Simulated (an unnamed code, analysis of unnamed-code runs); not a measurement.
Entries from a set of simulations; values are calculated unless marked as measured.

**Vibrations at H_i in AlH3 (R-3c)**

The cell holds 65 atoms: 16 Al and 49 H. Cell: a = 9.361 Å, b = 9.361 Å, c = 9.361 Å, α = 56.5°, β = 56.5°, γ = 56.5°. It derives from AlH3 (space group R-3c). Nearest the centre at fractional (0.091, 0.091, 0.091): H37 at 1.36 Å, H65 at 1.70 Å, H16 at 1.77 Å, H22 at 1.81 Å, H19 at 1.82 Å, H15 at 1.83 Å, H36 at 1.88 Å, Al2 at 2.16 Å.

| Item | Value |
| --- | --- |
| method | plane-wave PAW DFT, r2SCAN; finite-displacement force constants among the atoms nearest to a defect, the others at rest; PAW set soft_1 |
| program | unnamed code |
| settings | cutoff 500 eV, 1×1×1 k-mesh, smearing width 0.01 eV, host energy dense -147.132 eV/atom, host miss at planned k 0.0239493 eV/atom, planned k 1x1x1 Gamma-centred, sites displaced 7, PAW set soft 1, cell from the host's, relaxed in a run of its own |
| cost | 1 run, 6.4 min in all on 4 threads of Arm Neoverse V1, shared host (the runs of this entry) |
| notes | The run is spin-polarised, with a total moment of 1.00 μB a cell (absolute 1.22). One k-point samples the zone, so gaps and level spacings can miss the band edges. The program’s warnings: locked moment state unchecked and xc grid below advised for finite displacements. Limits: harmonic modes at zero temperature, the far atoms held, one cell of 65 atoms sampled at the zone centre, and r2SCAN’s own bond lengths, which move frequencies by a few per cent. The run warns that the grid of the exchange–correlation energy is coarse for finite displacements. |
| atoms displaced | 7 |
| highest modes | 3951, 1803, 1762, 1730 cm⁻¹ |
| highest mode lies on | 2 H atoms, share 1.00 |

The highest mode among the displaced atoms lies at 3951 cm⁻¹, with a share of 1.00 on 2 H atoms. More than 3 % above the host's highest zone-centre mode (2039 cm⁻¹, from a linear-response run of the host's unit cell, which may be at another functional or a lower cutoff, so it is good to some per cent) lie 3951 cm⁻¹ (2 H atoms). A mode above the host's spectrum can't spread into the crystal, and holding atoms can only lower the highest mode, so that one is local unless the host has higher modes off the zone centre.

### Vibrations at H_i in AlH3 (R-3c)

The cell holds 65 atoms: 16 Al and 49 H. Its edges and angles: a = 9.361 Å, b = 9.361 Å, c = 9.361 Å, α = 56.5°, β = 56.5°, γ = 56.5°. It derives from AlH3 (space group R-3c). Nearest the centre at fractional (0.091, 0.091, 0.091): H65 at 1.32 Å, H22 at 1.66 Å, H36 at 1.76 Å, H15 at 1.82 Å, H16 at 1.82 Å, H37 at 1.83 Å, H19 at 1.88 Å, Al2 at 2.15 Å. The cell carries charge +1.

- method: plane-wave PAW DFT, r2SCAN; finite-displacement force constants among the atoms nearest to a defect, the others at rest; PAW set soft_1
- program: unnamed code
- settings: cutoff 500 eV, 1×1×1 k-mesh, smearing width 0.01 eV, host energy dense -147.132 eV/atom, host miss at planned k 0.0239493 eV/atom, planned k 1x1x1 Gamma-centred, sites displaced 7, PAW set soft 1, cell from the host's, relaxed in a run of its own
- cost: 1 run, 4 min in all on 4 threads of Arm Neoverse V1, shared host (the runs of this entry)
- notes: The cell carries charge +1 in a uniform background. One k-point samples the zone, so gaps and level spacings can miss the band edges. The program’s warnings: xc grid below advised for finite displacements. Limits: harmonic modes at zero temperature, the far atoms held, one cell of 65 atoms sampled at the zone centre, and r2SCAN’s own bond lengths, which move frequencies by a few per cent. The run warns that the grid of the exchange–correlation energy is coarse for finite displacements.
- atoms displaced: 7
- highest modes: 3984, 1827, 1773, 1738 cm⁻¹
- highest mode lies on: 2 H atoms, share 1.00

The highest mode among the displaced atoms lies at 3984 cm⁻¹, with a share of 1.00 on 2 H atoms. More than 3 % above the host's highest zone-centre mode (2039 cm⁻¹, from a linear-response run of the host's unit cell, which may be at another functional or a lower cutoff, so it is good to some per cent) lie 3984 cm⁻¹ (2 H atoms). A mode above the host's spectrum can't spread into the crystal, and holding atoms can only lower the highest mode, so that one is local unless the host has higher modes off the zone centre.

[Hosts, paths, dates, database ids (printed as entryN), source tags and the programs' standing remarks are cut or masked in the printed files.]
